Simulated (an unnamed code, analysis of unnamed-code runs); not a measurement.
**Ba2ZnF6 (I4/mmm): K_Ba, q = 0**

One charge state (0) of a substitutional impurity in Ba2ZnF6 (I4/mmm), run in a cell of 54 host atoms with 1 Ba taken out and 1 K put in.

Method: plane-wave PAW DFT, PBEsol; relaxation and single points of a defect supercell, in the unnamed code.

### Step 1. Starting point

The cell holds 54 atoms: 11 Ba, 6 Zn, 36 F and 1 K. Its edges and angles: a = 8.216 Å, b = 12.323 Å, c = 8.441 Å, α = 104.1°, β = 104.1°, γ = 90.0°. It derives from Ba2ZnF6 (space group I4/mmm). Nearest the centre at fractional (0.571, 0.385, 0.296): K38 at 0.00 Å, F34 at 2.57 Å, F43 at 2.58 Å, F17 at 2.59 Å, F44 at 2.60 Å, F36 at 2.81 Å, F13 at 2.89 Å, F42 at 2.92 Å.

Known beforehand: the electronic dielectric constant, (2.72, 2.72, 2.66), and the static one, (22.51, 22.51, 20.31), from a response run on this crystal (DFPT, PBEsol) at that run's own cell.

The cell's shortest repeat is 8.2 Å. The defect is built on the structure that the defect-free cell relaxes to from random displacements, which lies below the symmetric one at these k-points.

The run is spin-polarised, with the moment locked to 1 μB.

### Step 2. Relaxation, PBEsol

Each atom starts 0.05 Å or so off its site in a random direction. Forces are taken at the zone centre alone. The electron count is odd, so at least one spin is unpaired; this run locks the moment at 1 μB.

The input, q0_M1.relax_smeared/input.yaml:

```yaml
crystal:
  lattice:
    - [0.0, -8.21559587, 0.0]
    - [12.32339381, 0.0, 0.0]
    - [-2.05389897, 2.05389897, 7.92570126]
  atoms:
    - { symbol: Ba, position: [0.42395473, 0.28272228, 0.69474323] }
    - { symbol: Ba, position: [0.07714702, 0.05167193, 0.30799799] }
    - { symbol: Zn, position: [0.25452557, 0.1666222, -0.00010647] }
    - { symbol: F, position: [0.2668996, 0.21041729, 0.23666752] }
    - { symbol: F, position: [0.22267827, 0.12136423, 0.75998073] }
    - { symbol: F, position: [0.28542775, -0.00079468, 0.00690804] }
    - { symbol: F, position: [0.12389019, 0.25236777, 0.51293648] }
    - { symbol: F, position: [0.37592177, 0.0823624, 0.49175507] }
    - { symbol: F, position: [-0.01222451, 0.15887785, -0.04889434] }
    - { symbol: Ba, position: [0.42386805, 0.61534048, 0.6966615] }
    - { symbol: Ba, position: [0.07279649, 0.38424565, 0.30552644] }
    - { symbol: Zn, position: [0.24713371, 0.50122883, -0.00195162] }
    - { symbol: F, position: [0.31161117, 0.54081328, 0.24074714] }
    - { symbol: F, position: [0.18718903, 0.46601067, 0.75567711] }
    - { symbol: F, position: [0.28476724, 0.33353257, -0.00979315] }
    - { symbol: F, position: [0.12547869, 0.58405018, 0.4977165] }
    - { symbol: F, position: [0.374047, 0.41591205, 0.49790831] }
    - { symbol: F, position: [-0.00024535, 0.46449229, 0.0005078] }
    - { symbol: Ba, position: [0.4261571, 0.94962831, 0.69704093] }
    - { symbol: Ba, position: [0.07730203, 0.71731847, 0.30222717] }
    - { symbol: Zn, position: [0.24932545, 0.83206423, 0.00174033] }
    - { symbol: F, position: [0.32202855, 0.86815471, 0.24432917] }
    - { symbol: F, position: [0.18300761, 0.79323606, 0.7589177] }
    - { symbol: F, position: [0.19318314, 0.66708574, 0.00055415] }
    - { symbol: F, position: [0.12431915, 0.91564597, 0.49929388] }
    - { symbol: F, position: [0.37666453, 0.75042183, 0.50330202] }
    - { symbol: F, position: [0.00359752, 0.87000903, 0.01275485] }
    - { symbol: Ba, position: [0.91802041, 0.28488575, 0.69845747] }
    - { symbol: Ba, position: [0.57844666, 0.04710239, 0.29926834] }
    - { symbol: Zn, position: [0.74539291, 0.16661704, -0.00031576] }
    - { symbol: F, position: [0.84782175, 0.20118279, 0.23755999] }
    - { symbol: F, position: [0.66031691, 0.13279489, 0.75895019] }
    - { symbol: F, position: [0.71318561, -0.0033177, -0.0129484] }
    - { symbol: F, position: [0.62233623, 0.24824337, 0.48638889] }
    - { symbol: F, position: [0.87673651, 0.08439743, 0.5096113] }
    - { symbol: F, position: [0.51508751, 0.17600776, 0.06031722] }
    - { symbol: Ba, position: [0.92345722, 0.61585519, 0.69486812] }
    - { symbol: K, position: [0.57067472, 0.38536594, 0.29582898] }
    - { symbol: Zn, position: [0.75174999, 0.50167545, 0.00126451] }
    - { symbol: F, position: [0.80886557, 0.54329649, 0.24400094] }
    - { symbol: F, position: [0.68837906, 0.45883582, 0.75796678] }
    - { symbol: F, position: [0.71804816, 0.33576938, 0.00638044] }
    - { symbol: F, position: [0.62283689, 0.58290754, 0.49883997] }
    - { symbol: F, position: [0.86997494, 0.41615303, 0.4977314] }
    - { symbol: F, position: [0.49993032, 0.5332278, -0.00025274] }
    - { symbol: Ba, position: [0.92763981, 0.94781225, 0.70127805] }
    - { symbol: Ba, position: [0.57672162, 0.71776247, 0.3042902] }
    - { symbol: Zn, position: [0.75234437, 0.83165452, -0.00089764] }
    - { symbol: F, position: [0.80137653, 0.87540197, 0.2416708] }
    - { symbol: F, position: [0.69923223, 0.7879788, 0.7568153] }
    - { symbol: F, position: [0.80646433, 0.66671515, 0.00248241] }
    - { symbol: F, position: [0.62995315, 0.91741003, 0.50558753] }
    - { symbol: F, position: [0.87585913, 0.75022853, 0.49913601] }
    - { symbol: F, position: [0.49869596, 0.79923431, -0.00942876] }
  host:
    repeats: [1, 1, 1]
    atoms:
      - { symbol: Ba, position: [0.42395473, 0.28272228, 0.69474323] }
      - { symbol: Ba, position: [0.07714702, 0.05167193, 0.30799799] }
      # ... 52 more atoms of the perfect host
basis:
  ecutwfc: 420
  xc_grid: 2
hamiltonian:
  xc: pbesol
  pseudopotentials: { kind: paw, paw: { folder: soft_1 }, xc_functional: pbe }
kpoints:
  mp_grid: { grid: [1, 1, 1] }
magnetization:
  spin_polarized: true
  initial_magnetization: 1
  spin_locking: { lock_magnetization: hard }
scf:
  occupations: { method: fermi_dirac, width: 0.01 }
  max_iter: 80
output:
  forces: true
  charged_corrections:
    epsilon: [2.72, 2.72, 2.66]
    static_epsilon: [22.51, 22.51, 20.31]
    defect_position: [0.570675, 0.385366, 0.295829]
relax:
  f_tol: 0.01
  max_steps: 80
  random_displacement: { amplitude: 0.05, seed: 6731 }
checkpoint:
  write: "../q0_M1.relax_smeared.run"
  compress: false
  write_wavefunctions: true
  write_every: 100000
```

Run with:

```console
$ dft run input.yaml --threads 4 --pin off --max-ram 7536MiB --backend cpu --events-out ev --progress --plain --runs-dir out
```

Numbers of over 12 decimals in the logs are rounded to 6 here.

Output:

```text
[... repeated set-up lines and file paths are left out, and long positions are rounded to six places ...]
Engine: dft, aarch64-unknown-linux-gnu
Pseudopotentials: kind: paw
Pseudopotential: Ba, paw, valence charge 10, recommended cutoff 420 eV (normal), soft_1/Ba.paw
Pseudopotential: Zn, paw, valence charge 12, recommended cutoff 420 eV (normal), soft_1/Zn.paw
Pseudopotential: F, paw, valence charge 7, recommended cutoff 420 eV (normal), soft_1/F.paw
Pseudopotential: K, paw, valence charge 9, recommended cutoff 420 eV (normal), soft_1/K.paw
Functional definition: PBEsol
  exchange = pbesol_x
  correlation = pbesol_c
Crystal: 54 atoms, lattice volume = 802.430 Å³
Basis set: ecut = 420 eV, 15695 PW (Γ), exchange–correlation on 120×180×120 points (8 copies of the dense FFT grid, shifted against one another)
Bands: 276, of which v1, the nominal top of the filled ones, is band 222 counted from 1 (221 counted from 0)
Symmetry: 1 space group operations
k-points: 1
Non-local potential: Ba, projectors of the file, l = 0: 3, l = 1: 2, l = 2: 2, l = 3: 2
Non-local potential: Zn, projectors of the file, l = 0: 2, l = 1: 2, l = 2: 3, l = 3: 1
Non-local potential: F, projectors of the file, l = 0: 2, l = 1: 2, l = 2: 1
Non-local potential: K, projectors of the file, l = 0: 3, l = 1: 2, l = 2: 2
PAW form: soft (Blöchl's): semilocal exchange-correlation on the pseudo side does not see the compensation charge
PAW frozen core: Ba, regenerated for the run's functional, and the local potential with it (the file was generated under x = pbe(κ = 0.804, μ = 0.219515), c = pbe(β = 0.066725))
PAW frozen core: Zn, regenerated for the run's functional, and the local potential with it (the file was generated under x = pbe(κ = 0.804, μ = 0.219515), c = pbe(β = 0.066725))
PAW frozen core: F, regenerated for the run's functional, and the local potential with it (the file was generated under x = pbe(κ = 0.804, μ = 0.219515), c = pbe(β = 0.066725))
PAW frozen core: K, regenerated for the run's functional, and the local potential with it (the file was generated under x = pbe(κ = 0.804, μ = 0.219515), c = pbe(β = 0.066725))
PAW one-centre angular grid: Ba, 194 points (default); XC on 64 Gauss nodes
PAW one-centre angular grid: Zn, 590 points (default); XC on 64 Gauss nodes
PAW one-centre angular grid: F, 110 points (default); XC on 64 Gauss nodes
PAW one-centre angular grid: K, 110 points (default); XC on 64 Gauss nodes
Initial density: superposition of atomic densities (chi_scale 0.1, normalization cell, long waves kept (reshape's long-wave potential 0.22 eV rms))
Starting moments: Σ|m| = 1 μB on 54 of 54 sites
Initial wavefunctions: pseudopotential atomic-orbital guess
Functional: x = pbesol(κ = 0.804, μ = 0.123457), c = pbesol(β = 0.046)
SCF iter   1: F=—  HF=-114642.869963 eV  |F-HF|=—  |Δ(HF+E_count)|=         —  Δρ=9.09e-2 (↑8.74e-2 ↓9.09e-2)  dr2=2.11e2  dr2_m=4.75e-1  M=1.000 μB ∫|m|=1.085 μB  β_m=0.30  ethr=3.10e-3  ⟨swp⟩=8.0  Hψ=2570  notcnv=0  defer=81
preconditioner: auto → Resta (q_TF=auto, 2.471 Å⁻¹)  ε∞=5.0  [insulator: Δε(μ)=0.110 eV  Ē_g=13.460 eV  σ=0.010 eV  W_gap=0.99  n_scr=202 (ndim 8)  ℏωp=26.8 eV  f_vac=0.000  D(μ)=0.82/eV (n_scr^D=0)  ε∞_Penn≈5.0]
spin=Collinear: Resta preconditioning applied to the charge; magnetization (m = ρ↑ − ρ↓) channel mixes plain (no charge-response kernel on spin).
SCF iter   2: F=—  HF=-114594.895884 eV  |F-HF|=—  |Δ(HF+E_count)|=    4.80e1  Δρ=3.15e-2 (↑2.86e-2 ↓3.15e-2)  dr2=3.61e1  dr2_m=3.06e-1  M=1.000 μB ∫|m|=1.110 μB  β_m=0.36  ethr=3.10e-3  ⟨swp⟩=4.0  Hψ=1294  notcnv=0  defer=98
SCF iter   3: F=—  HF=-114586.590737 eV  |F-HF|=—  |Δ(HF+E_count)|=    8.31e0  Δρ=2.11e-2 (↑1.34e-2 ↓2.11e-2)  dr2=1.29e1  dr2_m=4.70e-1  M=1.000 μB ∫|m|=1.154 μB  β_m=0.47  ethr=3.10e-3  ⟨swp⟩=5.0  Hψ=1119  notcnv=0  defer=96
SCF iter   4: F=—  HF=-114584.322301 eV  |F-HF|=—  |Δ(HF+E_count)|=    2.27e0  Δρ=1.70e-2 (↑8.55e-3 ↓1.70e-2)  dr2=6.62e0  dr2_m=3.00e-1  M=1.000 μB ∫|m|=1.138 μB  β_m=0.49  ethr=2.90e-3  ⟨swp⟩=3.0  Hψ=930  notcnv=0  defer=98
SCF iter   5: F=—  HF=-114582.861007 eV  |F-HF|=—  |Δ(HF+E_count)|=    1.46e0  Δρ=2.00e-2 (↑4.54e-3 ↓2.00e-2)  dr2=4.88e0  dr2_m=6.84e-1  M=1.000 μB ∫|m|=1.197 μB  β_m=0.52  ethr=1.49e-3  ⟨swp⟩=7.0  Hψ=931  notcnv=0  defer=100
SCF iter   6: F=—  HF=-114582.793635 eV  |F-HF|=—  |Δ(HF+E_count)|=   6.74e-2  Δρ=1.20e-2 (↑4.21e-3 ↓1.20e-2)  dr2=1.83e0  dr2_m=1.68e-1  M=1.000 μB ∫|m|=1.132 μB  β_m=0.46  ethr=1.10e-3  ⟨swp⟩=7.0  Hψ=1257  notcnv=0  defer=98
SCF iter   7: F=—  HF=-114582.600441 eV  |F-HF|=—  |Δ(HF+E_count)|=   1.93e-1  Δρ=1.21e-2 (↑2.23e-3 ↓1.21e-2)  dr2=1.66e0  dr2_m=2.54e-1  M=1.000 μB ∫|m|=1.154 μB  β_m=0.49  ethr=4.12e-4  ⟨swp⟩=4.5  Hψ=842  notcnv=0  defer=98
SCF iter   8: F=—  HF=-114582.512907 eV  |F-HF|=—  |Δ(HF+E_count)|=   8.75e-2  Δρ=7.88e-3 (↑1.50e-3 ↓7.88e-3)  dr2=6.67e-1  dr2_m=1.03e-1  M=1.000 μB ∫|m|=1.126 μB  β_m=0.44  ethr=3.75e-4  ⟨swp⟩=4.5  Hψ=568  notcnv=0  defer=98
SCF iter   9: F=—  HF=-114582.568565 eV  |F-HF|=—  |Δ(HF+E_count)|=   5.57e-2  Δρ=1.32e-2 (↑9.76e-4 ↓1.32e-2)  dr2=1.91e0  dr2_m=3.22e-1  M=1.000 μB ∫|m|=1.160 μB  β_m=0.39  ethr=1.51e-4  ⟨swp⟩=4.0  Hψ=836  notcnv=0  defer=98  recentre
SCF iter  10: F=—  HF=-114582.497082 eV  |F-HF|=—  |Δ(HF+E_count)|=   7.15e-2  Δρ=7.70e-3 (↑9.39e-4 ↓7.70e-3)  dr2=6.11e-1  dr2_m=1.09e-1  M=1.000 μB ∫|m|=1.125 μB  β_m=0.34  ethr=1.51e-4  ⟨swp⟩=4.0  Hψ=478  notcnv=0  defer=98
SCF iter  11: F=—  HF=-114582.475599 eV  |F-HF|=—  |Δ(HF+E_count)|=   2.15e-2  Δρ=3.41e-3 (↑5.96e-4 ↓3.41e-3)  dr2=1.32e-1  dr2_m=2.15e-2  M=1.000 μB ∫|m|=1.117 μB  β_m=0.40  ethr=1.38e-4  ⟨swp⟩=3.0  Hψ=647  notcnv=0  defer=98
SCF iter  12: F=—  HF=-114582.464264 eV  |F-HF|=—  |Δ(HF+E_count)|=   1.13e-2  Δρ=3.56e-3 (↑4.74e-4 ↓3.56e-3)  dr2=1.55e-1  dr2_m=2.31e-2  M=1.000 μB ∫|m|=1.113 μB  β_m=0.39  ethr=2.98e-5  ⟨swp⟩=5.5  Hψ=622  notcnv=0  defer=98
SCF iter  13: F=—  HF=-114582.469620 eV  |F-HF|=—  |Δ(HF+E_count)|=   5.36e-3  Δρ=7.11e-3 (↑1.95e-4 ↓7.11e-3)  dr2=5.52e-1  dr2_m=9.26e-2  M=1.000 μB ∫|m|=1.124 μB  β_m=0.69  ethr=2.98e-5  ⟨swp⟩=6.0  Hψ=484  notcnv=0  defer=98  recentre
SCF iter  14: F=—  HF=-114582.463011 eV  |F-HF|=—  |Δ(HF+E_count)|=   6.61e-3  Δρ=2.84e-3 (↑2.07e-4 ↓2.84e-3)  dr2=1.01e-1  dr2_m=1.45e-2  M=1.000 μB ∫|m|=1.111 μB  β_m=0.54  ethr=2.98e-5  ⟨swp⟩=4.5  Hψ=565  notcnv=0  defer=98
SCF iter  15: F=—  HF=-114582.461169 eV  |F-HF|=—  |Δ(HF+E_count)|=   1.84e-3  Δρ=4.20e-4 (↑1.45e-4 ↓4.20e-4)  dr2=2.09e-3  dr2_m=2.11e-4  M=1.000 μB ∫|m|=1.109 μB  β_m=0.47  ethr=2.27e-5  ⟨swp⟩=3.5  Hψ=556  notcnv=0  defer=98
[...]
SCF iter  13: F=—  HF=-114583.171843 eV  |F-HF|=—  |Δ(HF+E_count)|=   2.39e-8  Δρ=3.69e-6 (↑1.41e-6 ↓3.69e-6)  dr2=4.80e-7  dr2_m=2.02e-8  M=1.000 μB ∫|m|=1.113 μB  β_m=0.31  ethr=2.43e-10  ⟨swp⟩=1.0  Hψ=460  notcnv=0  defer=92
SCF iter  14: F=—  HF=-114583.171843 eV  |F-HF|=—  |Δ(HF+E_count)|=   1.77e-8  Δρ=3.87e-6 (↑1.01e-6 ↓3.87e-6)  dr2=1.81e-7  dr2_m=2.51e-8  M=1.000 μB ∫|m|=1.113 μB  β_m=0.64  ethr=1.08e-10  ⟨swp⟩=1.0  Hψ=460  notcnv=0  defer=92
SCF iter  15: F=—  HF=-114583.171843 eV  |F-HF|=—  |Δ(HF+E_count)|=   6.65e-8  Δρ=2.21e-5 (↑6.92e-7 ↓2.21e-5)  dr2=5.50e-6  dr2_m=8.75e-7  M=1.000 μB ∫|m|=1.113 μB  β_m=0.38  ethr=2.26e-11  ⟨swp⟩=3.0  Hψ=1279  notcnv=0  recentre
SCF iter  16: F=—  HF=-114583.171843 eV  |F-HF|=—  |Δ(HF+E_count)|=   7.20e-8  Δρ=2.34e-6 (↑5.95e-7 ↓2.34e-6)  dr2=1.11e-7  dr2_m=8.72e-9  M=1.000 μB ∫|m|=1.113 μB  β_m=0.34  ethr=4.08e-11  ⟨swp⟩=2.0  Hψ=712  notcnv=0  defer=92
iter 17 did not close the SCF: its close was put off for a magnetic moment that had not settled (scf_convergence_deferred on its scf_iter line)
SCF iter  17: F=-114583.171843 eV  HF=-114583.171843 eV  |F-HF|=5.20e-8  |Δ(HF+E_count)|=   1.70e-9  Δρ=1.86e-6 (↑4.26e-7 ↓1.86e-6)  dr2=6.17e-8  dr2_m=6.26e-9  M=1.000 μB ∫|m|=1.113 μB  β_m=0.61  ethr=2.26e-11  ⟨swp⟩=2.0  Hψ=1004  notcnv=0
SCF iter  18: F=—  HF=-114583.171843 eV  |F-HF|=—  |Δ(HF+E_count)|=  7.13e-10  Δρ=3.51e-6 (↑2.94e-7 ↓3.51e-6)  dr2=1.83e-7  dr2_m=2.13e-8  M=1.000 μB ∫|m|=1.113 μB  β_m=0.43  ethr=1.39e-11  ⟨swp⟩=1.0  Hψ=460  notcnv=0  defer=92  recentre
iter 19 did not close the SCF: its close was put off for a magnetic moment that had not settled (scf_convergence_deferred on its scf_iter line)
SCF iter  19: F=-114583.171843 eV  HF=-114583.171843 eV  |F-HF|=8.32e-9  |Δ(HF+E_count)|=   2.82e-9  Δρ=5.76e-7 (↑2.48e-7 ↓5.76e-7)  dr2=1.14e-8  dr2_m=4.59e-10  M=1.000 μB ∫|m|=1.113 μB  β_m=0.43  ethr=1.39e-11  ⟨swp⟩=2.0  Hψ=1274  notcnv=0
iter 20 did not close the SCF: its close was put off for a magnetic moment that had not settled (scf_convergence_deferred on its scf_iter line)
SCF iter  20: F=-114583.171843 eV  HF=-114583.171843 eV  |F-HF|=1.27e-8  |Δ(HF+E_count)|=   1.28e-9  Δρ=7.55e-7 (↑1.90e-7 ↓7.55e-7)  dr2=1.45e-8  dr2_m=9.24e-10  M=1.000 μB ∫|m|=1.113 μB  β_m=0.47  ethr=2.56e-12  ⟨swp⟩=1.0  Hψ=1222  notcnv=0
iter 21 did not close the SCF: its close was put off for a magnetic moment that had not settled (scf_convergence_deferred on its scf_iter line)
SCF iter  21: F=-114583.171843 eV  HF=-114583.171843 eV  |F-HF|=2.63e-8  |Δ(HF+E_count)|=  1.75e-10  Δρ=1.52e-6 (↑1.68e-7 ↓1.52e-6)  dr2=2.81e-8  dr2_m=3.97e-9  M=1.000 μB ∫|m|=1.113 μB  β_m=0.34  ethr=2.56e-12  ⟨swp⟩=1.0  Hψ=1269  notcnv=0  recentre
iter 22 did not close the SCF: its close was put off for a magnetic moment that had not settled (scf_convergence_deferred on its scf_iter line)
SCF iter  22: F=-114583.171843 eV  HF=-114583.171843 eV  |F-HF|=2.65e-8  |Δ(HF+E_count)|=  3.20e-10  Δρ=1.24e-6 (↑1.36e-7 ↓1.24e-6)  dr2=2.82e-8  dr2_m=2.59e-9  M=1.000 μB ∫|m|=1.113 μB  β_m=0.18  ethr=2.56e-12  ⟨swp⟩=1.0  Hψ=1271  notcnv=0
SCF iter  23: F=-114583.171843 eV  HF=-114583.171843 eV  |F-HF|=5.44e-9  |Δ(HF+E_count)|=  6.11e-10  Δρ=4.71e-7 (↑9.80e-8 ↓4.71e-7)  dr2=6.08e-9  dr2_m=3.63e-10  M=1.000 μB ∫|m|=1.113 μB  ethr=2.56e-12  ⟨swp⟩=1.0  Hψ=1020  notcnv=0
SCF 9 converged in 23 iterations: F = -114583.171843 eV  dr2 = 6.08e-9
relax step   9: F+E_penalty+E_count = -114583.17184287 eV  Δ(F+E_penalty+E_count) = -7.161e-5 eV  max|allowed force component| = 5.898e-3 eV/Å  Δτ_max = 0.0110 Å  (23 SCF iters, accepted)
NSCF: frozen V_eff on 1 k-points
the band table was solved once a step of the walk had ended and its energy, with any forces and stress, was formed, with the checks that follow a solve (2239 applications of the Hamiltonian). They found nothing against the state; [...]
SCF converged after 23 iterations
Stability checked in part: among states of this total moment the steps that led to this state did not find it unstable. No probe was made; neither looks for a lower state of another moment (fixed_total_moment; see scf.lower_state_search)
Magnetization: 1.0000 μB (222.0000 up, 221.0000 down)
Absolute magnetization: 1.1079 μB (∫|ρ↑−ρ↓|, with the PAW one-centre terms)
Spin contamination: 0.0004 ħ² per cell (⟨S²⟩ above its minimum at these occupations)
Per-site moments (μB) at R_I (Å): [(-6.73292790179523e-5, 1.041910), (-6.435873234434449e-5, 1.061257), (0.066048, 0.779988), [... 51 left out ...]
Free energy (F): -114583.171843 eV
Harris-Foulkes:  -114583.171843 eV  (|F-HF|=5.44e-9)
Internal energy: -114583.157134 eV  (E = F + TS)
E sigma→0 (E₀):  -114583.164488 eV
Entropy (-TS):   -0.014709 eV (-0.272 meV/atom)
Fermi energy:    5.136608 (↑ 7.629250, ↓ 5.136608) eV
--- Per-component energies (eV) ---
  E_band       = -1058.836401
  E_kinetic    = 9999.319782
  E_local      = -37912.001997  (includes V_loc(G=0)·N_el)
  E_nonlocal   = 9166.543572
  E_hartree    = 14379.679315
  E_xc         = -5505.166984
  E_vxc        = -5422.546932  (∫ρ·V_xc dr)
  E_paw        = -75276.096219  (= ΣΔE_a)
  E_vpaw       = -5649.532583  (= ΣTr[D̂ρ^β])
  E_aug_tail   = 0.023346  (compensation charges beyond the density's cutoff)
  E_ewald      = -29443.543718
  E_core_change = 8.085769  (= ΣΔE_core)
  E_smearing   = -0.014709  (= −TS)
  E_closure    = -0.000000  (closes the sum)
  Σ components = -114583.171843   (vs F -114583.171843, Δ=0.00e0)
--- Forces (eV/Å), atoms counted from 1 ---
  atom   1  Ba     0.00113874     0.00003721    -0.00015356
  atom   2  Ba     0.00051541    -0.00212369     0.00090422
  [... 10 atoms left out ...]
  atom  13  F      0.00127271     0.00118285    -0.00181119
  [... 1 atom left out ...]
  atom  15  F      0.00151575    -0.00040163     0.00185089
  [... 1 atom left out ...]
  atom  17  F     -0.00060327     0.00295019     0.00092334
  [... 16 atoms left out ...]
  atom  34  F     -0.00002707    -0.00011471     0.00174888
  [... 1 atom left out ...]
  atom  36  F     -0.00162219     0.00062999    -0.00037097
  [... 1 atom left out ...]
  atom  38  K      0.00083591    -0.00067307    -0.00073992
  [... 1 atom left out ...]
  atom  40  F      0.00125549    -0.00082326    -0.00227154
  [... 1 atom left out ...]
  atom  42  F      0.00083785     0.00077424    -0.00080619
  atom  43  F      0.00589777     0.00005713     0.00048226
  atom  44  F     -0.00153311    -0.00193687     0.00075047
  [... 10 atoms left out ...]
  max |Σ_I F_I| component: 3.40e-6 eV/Å
--- Band table (eV) ---
  k-point 0 ↑: bands = ["-20.8986", "-18.7831", "-18.6379", "-18.5913", [... 268 left out ...] "15.1475", "15.1692", "15.2114", "15.2539"]
  k-point 0 ↓: bands = ["-20.8986", "-18.7819", "-18.6373", "-18.5906", [... 268 left out ...] "15.1544", "15.1753", "15.2146", "15.2568"]
--- Relaxed structure (9 steps of the walk, 9 accepted, 0 SCFs on fresh bases) ---
  F+E_penalty+E_count = -114583.17184287 eV   max|allowed force component| = 5.898e-3 eV/Å
  atoms:
    - { symbol: Ba, position: [0.425580, 0.282381, 0.691723] }
    - { symbol: Ba, position: [0.074199, 0.050586, 0.301621] }
    [... 10 atoms left out ...]
    - { symbol: F, position: [0.283087, 0.548463, 0.236269] }
    [... 1 atom left out ...]
    - { symbol: F, position: [0.217124, 0.332140, 0.000978] }
    [... 1 atom left out ...]
    - { symbol: F, position: [0.368271, 0.415600, 0.497240] }
    [... 16 atoms left out ...]
    - { symbol: F, position: [0.628599, 0.245901, 0.505728] }
    [... 1 atom left out ...]
    - { symbol: F, position: [0.499984, 0.190123, 0.002057] }
    [... 1 atom left out ...]
    - { symbol: K, position: [0.582911, 0.384581, 0.314458] }
    [... 1 atom left out ...]
    - { symbol: F, position: [0.833846, 0.543106, 0.235605] }
    [... 1 atom left out ...]
    - { symbol: F, position: [0.774721, 0.330376, -0.010461] }
    - { symbol: F, position: [0.625668, 0.588273, 0.502138] }
    - { symbol: F, position: [0.887855, 0.419510, 0.516441] }
    [... 10 atoms left out ...]
```

Wall time 5.4 min (4 threads of Arm Neoverse N1, shared host); peak memory 1.7 GiB; 21 min of CPU time.

[end of part 1 of 3]

[Logs are printed without paths, hosts, clocks, repeated set-up lines and the standing remarks that a program may print on its own settings, such as how far it seeks lower states.]

[Hosts, paths, dates, database ids (printed as entryN), source tags and the programs' standing remarks are cut or masked in the printed files.]

[A defect's name tells the site on which it was built; relaxed atoms can leave that site.]

[For some hosts the program warned that the k-mesh of the response run may be too coarse for force constants and the static dielectric constant; such warnings are not shown here.]
